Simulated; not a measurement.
# ZnO (P6_3mc): Ag_Zn, q = 0, part 2 of 2

Aim: the structure, spin and electronic states of Ag_Zn in ZnO (P6_3mc) with charge 0. The model is a cell of 72 host atoms with 1 Zn taken out and 1 Ag put in.

Plane-wave PAW DFT, r2SCAN; relaxation and single points of a defect supercell.

So far: Starting point; Geometry, r2SCAN.

## 3. Levels and charges at this geometry

Level of this step: plane-wave PAW DFT, r2SCAN; single point of a neutral defect supercell on the structure relaxed with r2SCAN; PAW set soft_1.

The relaxed structure is kept and the sampling changed to a 2×2×2 shifted mesh. This run also reports how far each state near the gap is spread, and the spin density at the nuclei.

The sampling is now a 2×2×2 shifted mesh.

The input, q0_M1.point/input.yaml:

```yaml
crystal:
  checkpoint: "../q0_M1.relax.run"
  host: checkpoint
basis:
  ecutwfc: 500
  xc_grid: 2
hamiltonian:
  xc: r2scan
  pseudopotentials: { kind: paw, paw: { folder: soft_1 } }
kpoints:
  mp_grid: { grid: [2, 2, 2], shift: [0.5, 0.5, 0.5] }
magnetization:
  spin_polarized: true
  initial_magnetization: 1
  spin_locking: { lock_magnetization: hard }
scf:
  occupations: { method: fermi_dirac, width: 0.01 }
  max_iter: 100
output:
  forces: true
  eigenvalues: true
  charged_corrections:
    epsilon: [5.3, 5.3, 5.34]
    static_epsilon: [10.07, 10.07, 10.93]
    defect_position: [0.444444, 0.555556, 0.500209]
  eigenstates: { localisation: true }
  populations: true
  efg: {}
checkpoint:
  read: "../q0_M1.relax.run"
  write: "../q0_M1.point.run"
  compress: false
  write_wavefunctions: false
  write_every: 100000
```

Command:

```bash
$ dft run input.yaml --threads 8 --pin off --max-ram 15073MiB --backend cpu --events-out ev --progress --plain --runs-dir out
```

Numbers of over 12 decimals in the logs are rounded to 6 here.

Log:

```text
[...]
crystal.checkpoint: the structure is that of <dir>, a `relax` run, at its step 7: its result, under r2scan at a charge of 0 e; 72 atoms read, 0 with a starting moment; crystal.structure_sha256 for this input is
Ag: output.efg is read without spin–orbit coupling, which moves field gradients at and beside such atoms by some per cent and up to a factor of two; PAW files take it under magnetization.noncollinear and magnetization.spin_orbit
[...]
Crystal: 72 atoms, lattice volume = 850.248 Å³
Basis set: ecut = 500 eV, 21561 PW (Γ), exchange–correlation on 144×144×160 points (8 copies of the dense FFT grid, shifted against one another)
Bands: 400, of which v1, the nominal top of the filled ones, is band 328 counted from 1 (327 counted from 0)
Symmetry: 1 space group operations
[...]
k-points: 4 of 8 (time reversal used)
[...]
Stability of the state it starts from, as read at its close in the collinear treatment: not read, because the mixer in use, unlike msr1, does not test its closes by its own steps (another_mixer); its run was given moments
Starting moments: Σ|m| = 1 μB on 72 of 72 sites; this step starts from the density that it was given
[...]
SCF iter   1: F=—  HF=-144491.605775 eV  |F-HF|=—  |Δ(HF+E_count)|=         —  Δρ=1.96e-3 (↑6.26e-4 ↓1.96e-3)  dr2=3.33e-2  dr2_τ=6.19e-4  dr2_m=7.63e-3  M=1.000 μB ∫|m|=1.167 μB  β_m=1.20  ethr=4.70e-6  ⟨swp⟩=4.5  Hψ=21258  notcnv=0
[...]
spin=Collinear: Kerker preconditioning applied to the charge; magnetization (m = ρ↑ − ρ↓) channel mixes plain (no charge-response kernel on spin).
SCF iter   2: F=—  HF=-144491.612620 eV  |F-HF|=—  |Δ(HF+E_count)|=   6.85e-3  Δρ=3.15e-3 (↑7.41e-4 ↓3.15e-3)  dr2=1.20e-1  dr2_τ=1.13e-3  dr2_m=1.28e-2  M=1.000 μB ∫|m|=1.171 μB  β_m=1.20  ethr=4.70e-6  ⟨swp⟩=2.0  Hψ=6400  notcnv=0  κ⁻¹=1.0e0(r=1)
[...]
SCF iter  21: F=-144491.608144 eV  HF=-144491.608144 eV  |F-HF|=2.62e-10  |Δ(HF+E_count)|=   2.65e-9  Δρ=4.60e-7 (↑3.92e-7 ↓4.60e-7)  dr2=3.03e-9  dr2_τ=4.61e-11  dr2_m=2.24e-10  M=1.000 μB ∫|m|=1.169 μB  ethr=1.48e-12  ⟨swp⟩=3.0  Hψ=8472  notcnv=0
SCF 1 converged in 21 iterations: F = -144491.608144 eV  dr2 = 3.03e-9
[...]
at 1 of the mixer's solves, the last at iteration 3, it left a direction of its history that read negative out of its fit and stepped the other way along it
this state was not tested for a lower state beside it, because the mixer in use, unlike msr1, does not test its closes by its own steps (another_mixer; see scf.mixing.algorithm and scf.lower_state_search)
SCF converged after 21 iterations
Magnetization: 1.0000 μB (328.0000 up, 327.0000 down)
Absolute magnetization: 1.1717 μB (∫|ρ↑−ρ↓|, with the PAW one-centre terms)
[...]
Per-site moments (μB) at R_I (Å): [(0.000573517, 0.809072), (0.00048052, 0.808237), (0.00372967, 0.807964), [... 69 left out ...]
Free energy (F): -144491.608144 eV
[...]
Internal energy: -144491.602784 eV  (E = F + TS)
E sigma→0 (E₀):  -144491.605464 eV
Entropy (-TS):   -0.005359 eV (-0.074 meV/atom)
Fermi energy:    7.318406 (↑ 8.099347, ↓ 7.318406) eV
[...]
--- Forces (eV/Å), atoms counted from 1 ---
  atom   1  Zn     0.03071553     0.00887263     0.01062577
  atom   2  Zn     0.01280050    -0.00939239    -0.00483321
  [... 8 atoms left out ...]
  atom  11  O      0.08965393     0.07342539    -0.00416959
  [... 1 atom left out ...]
  atom  13  Zn    -0.00432572     0.02306970     0.00423319
  atom  14  Zn    -0.06077589     0.03846304     0.01368859
  [... 15 atoms left out ...]
  atom  30  Zn     0.05004180     0.10037777    -0.02837963
  [... 4 atoms left out ...]
  atom  35  O      0.23272156    -0.18534972    -0.08439922
  [... 2 atoms left out ...]
  atom  38  Ag    -0.19726886     0.03812357     0.06320026
  [... 1 atom left out ...]
  atom  40  O      0.01691994     0.01260270     0.02793823
  [... 2 atoms left out ...]
  atom  43  O     -0.07234476     0.03421446    -0.00245270
  [... 2 atoms left out ...]
  atom  46  Zn    -0.00340184     0.04027483    -0.00347699
  [... 15 atoms left out ...]
  atom  62  Zn    -0.08003461    -0.07710051    -0.01891601
  [... 10 atoms left out ...]
  max |Σ_I F_I| component: 4.16e-2 eV/Å
--- PAW observables at the nuclei: V_zz in 10²¹ V/m², potentials from the cell's mean, atoms counted from 1 ---
  [... 20 lines on atoms farther from the defect left out ...]
  atom  11  O  V_zz =    +1.810950   η = 0.3532   by run symmetry: allowed
            electrostatic potential = -624.013346 V   contact ρ = 2156.019913 e/Å³   contact ρ_s (e/Å³): all electrons +0.230818, valence +0.487723
  [... 2 lines on atoms farther from the defect left out ...]
  atom  13  Zn V_zz =    -1.728999   η = 0.6239   by run symmetry: allowed
[...]
atom  14  Zn V_zz =    -1.365867   η = 0.7271   by run symmetry: allowed
[...]
atom  30  Zn V_zz =    -0.929991   η = 0.9639   by run symmetry: allowed
[...]
atom  35  O  V_zz =    +3.671631   η = 0.1217   by run symmetry: allowed
[...]
atom  38  Ag V_zz =    -9.767059   η = 0.6882   by run symmetry: allowed
[...]
atom  40  O  V_zz =    -2.996969   η = 0.2625   by run symmetry: allowed
[...]
atom  43  O  V_zz =    -1.133501   η = 0.8038   by run symmetry: allowed
[...]
atom  46  Zn V_zz =    -1.571775   η = 0.3372   by run symmetry: allowed
[...]
atom  62  Zn V_zz =    +0.974925   η = 0.8002   by run symmetry: allowed
[...]
--- Band table (eV; the first three rows and the last of 8) ---
[...]
[... further k-points left out ...]
--- Löwdin populations: 72 sites ---
  site symbol       q [e]    m [muB]
     0     Zn     10.5163     0.0002
     1     Zn     10.5157     0.0002
  [... 8 atoms left out ...]
    10      O      7.2190     0.1594
  [... 1 atom left out ...]
    12     Zn     10.5118     0.0020
    13     Zn     10.5060     0.0059
  [... 15 atoms left out ...]
    29     Zn     10.5049     0.0042
  [... 4 atoms left out ...]
    34      O      7.1858     0.2159
  [... 2 atoms left out ...]
    37     Ag     18.1510     0.2659
  [... 1 atom left out ...]
    39      O      7.2720     0.0409
  [... 2 atoms left out ...]
    42      O      7.2459     0.1059
  [... 2 atoms left out ...]
    45     Zn     10.5078     0.0044
  [... 15 atoms left out ...]
    61     Zn     10.5038     0.0056
  [... 10 atoms left out ...]
  spilling = 0.009036 (of n_electrons = 655.000000)
```

The job ended after 6.9 min (8 threads of Arm Neoverse V1, shared host; peak memory 10 GiB; 54 min of CPU time).

Under r2SCAN at a 2×2×2 shifted mesh the largest force component on this structure is 0.23 eV/Å, so it isn't at rest in these settings.

States next to the filling edge at the first k-point, on the run's own zero (eigenstates.tsv). The participation number counts the atoms that a state is spread over, of 72; bands count from 0.

| spin | band | energy (eV) | occupation | participation | largest share on | share |
| --- | --- | --- | --- | --- | --- | --- |
| down | 321 | 6.647 | 1.00 | 55.1 | O19 | 0.03 |
| down | 322 | 6.676 | 1.00 | 54.0 | O39 | 0.04 |
| down | 323 | 6.771 | 1.00 | 55.6 | O51 | 0.04 |
| down | 324 | 6.833 | 1.00 | 56.3 | O71 | 0.03 |
| down | 325 | 7.067 | 1.00 | 6.8 | Ag38 | 0.31 |
| down | 326 | 7.111 | 1.00 | 7.9 | Ag38 | 0.27 |
| down | 327 | 7.363 | 0.01 | 6.1 | Ag38 | 0.32 |
| down | 328 | 9.708 | 0.00 | 70.8 | Ag38 | 0.02 |
| down | 329 | 10.577 | 0.00 | 57.7 | Ag38 | 0.04 |
| down | 330 | 10.603 | 0.00 | 59.1 | Zn29 | 0.03 |
| down | 331 | 10.877 | 0.00 | 70.0 | O36 | 0.02 |
| up | 322 | 6.652 | 1.00 | 55.0 | O39 | 0.04 |
| up | 323 | 6.720 | 1.00 | 47.6 | Ag38 | 0.06 |
| up | 324 | 6.764 | 1.00 | 52.2 | Ag38 | 0.05 |
| up | 325 | 6.836 | 1.00 | 19.4 | Ag38 | 0.16 |
| up | 326 | 6.957 | 1.00 | 23.5 | Ag38 | 0.13 |
| up | 327 | 7.013 | 1.00 | 10.1 | Ag38 | 0.22 |
| up | 328 | 9.689 | 0.00 | 70.6 | Ag38 | 0.02 |
| up | 329 | 10.545 | 0.00 | 56.2 | Ag38 | 0.05 |
| up | 330 | 10.587 | 0.00 | 59.6 | Zn29 | 0.03 |
| up | 331 | 10.863 | 0.00 | 69.8 | O36 | 0.02 |
| up | 332 | 11.475 | 0.00 | 55.9 | Ag38 | 0.03 |

Löwdin populations of the atoms near the centre, and their excess over far atoms of the same element, which can also hold differences between inequivalent host sites (the log counts sites from 0):

| atom | distance from the centre (Å) | electrons | excess |
| --- | --- | --- | --- |
| Ag38 | 0.05 | 18.151 | - |
| O35 | 2.12 | 7.186 | -0.129 |
| O11 | 2.20 | 7.219 | -0.096 |
| O43 | 2.20 | 7.246 | -0.069 |
| O40 | 2.29 | 7.272 | -0.043 |
| Zn62 | 3.24 | 10.504 | -0.013 |
| Zn46 | 3.24 | 10.508 | -0.009 |
| Zn14 | 3.24 | 10.506 | -0.011 |

The largest moments in the atoms' spheres: Ag38 0.26, O35 0.18, O11 0.13, O43 0.09, O40 0.04, O59 0.03 μB.

Contact couplings A = (2/3) μ0 ge μB gN μN ρs / (2S h), for each element's most abundant magnetic isotope:

| atom | isotope | distance from the centre (Å) | contact spin density (e/Å³) | A (MHz) |
| --- | --- | --- | --- | --- |
| Ag38 | 107Ag | 0.05 | -2.40 | 64.6 |
| O35 | 17O | 2.12 | 0.349 | -31.4 |
| O11 | 17O | 2.20 | 0.231 | -20.7 |
| O43 | 17O | 2.20 | 0.130 | -11.6 |
| Zn62 | 67Zn | 3.24 | -0.259 | -10.7 |
| Zn14 | 67Zn | 3.24 | -0.235 | -9.8 |
| Zn30 | 67Zn | 3.25 | -0.230 | -9.6 |
| Zn6 | 67Zn | 3.26 | -0.222 | -9.2 |
| Zn70 | 67Zn | 3.26 | -0.201 | -8.4 |
| Zn33 | 67Zn | 3.27 | -0.179 | -7.4 |

From the caveats of place-levels on the r2SCAN run of this state at a 2×2×2 shifted mesh, each cut to its opening words:

- charge 0 (1 μB): its displacements don't fall off away from the defect: farther atoms stand 0.015 Å off the host's places
- charge 0 (1 μB): flagged: stability check not made

## 4. Outcome

| Property | Result |
| --- | --- |
| charge | 0 |
| total moment | 1.00 μB, locked in the input |
| energy gained in the first finished relaxation of this state as set up | 2.31 eV, from the randomly displaced start |
| largest displacement from the ideal sites | 0.31 Å |
| neighbours of Ag38 | O 2.14, O 2.21, O 2.22, O 2.23, Zn 3.21, Zn 3.22, Zn 3.23, Zn 3.24, Zn 3.24, Zn 3.25, Zn 3.25, Zn 3.26, Zn 3.27 Å |
| move of Ag38 off its site | 0.06 Å |
| states at the filling edge | filled in part |
| largest moment in an atom's sphere | 0.26 μB on Ag38 |

What this shows: At charge 0 the cell relaxes by 2.31 eV from its start (a figure that depends in part on that start) in its first finished relaxation; after the last one (r2SCAN) atoms stand up to 0.31 Å from the ideal sites. place-levels (r2SCAN) holds charge 0 at 1 μB, and puts (+1/0) at -0.02 eV (with band filling) and (0/−1) at 0.53 eV above the valence top, with a gap of 1.23 eV. The energy fell by 2.307 eV from the randomly displaced start; against the sites as typed, O40 ends farthest off, by 0.31 Å, once the mean shift is taken out. Under r2SCAN at a 2×2×2 shifted mesh, some levels at the filling edge are filled in part, under a smearing of 0.01 eV. Limits: r2SCAN makes the gap too small and tends to spread out bound carriers; spin–orbit coupling, which can matter with heavy atoms, is left out; force components of up to 0.23 eV/Å remain in a run at the final settings.

[Logs are printed without paths, hosts, clocks, repeated set-up lines and the standing remarks that a program may print on its own settings, such as how far it seeks lower states.]

[Hosts, paths, dates, database ids (printed as entryN), source tags and the programs' standing remarks are cut or masked in the printed files.]

[A defect's name tells the site on which it was built; relaxed atoms can leave that site.]

[For some hosts the program warned that the k-mesh of the response run may be too coarse for force constants and the static dielectric constant; such warnings are not shown here.]
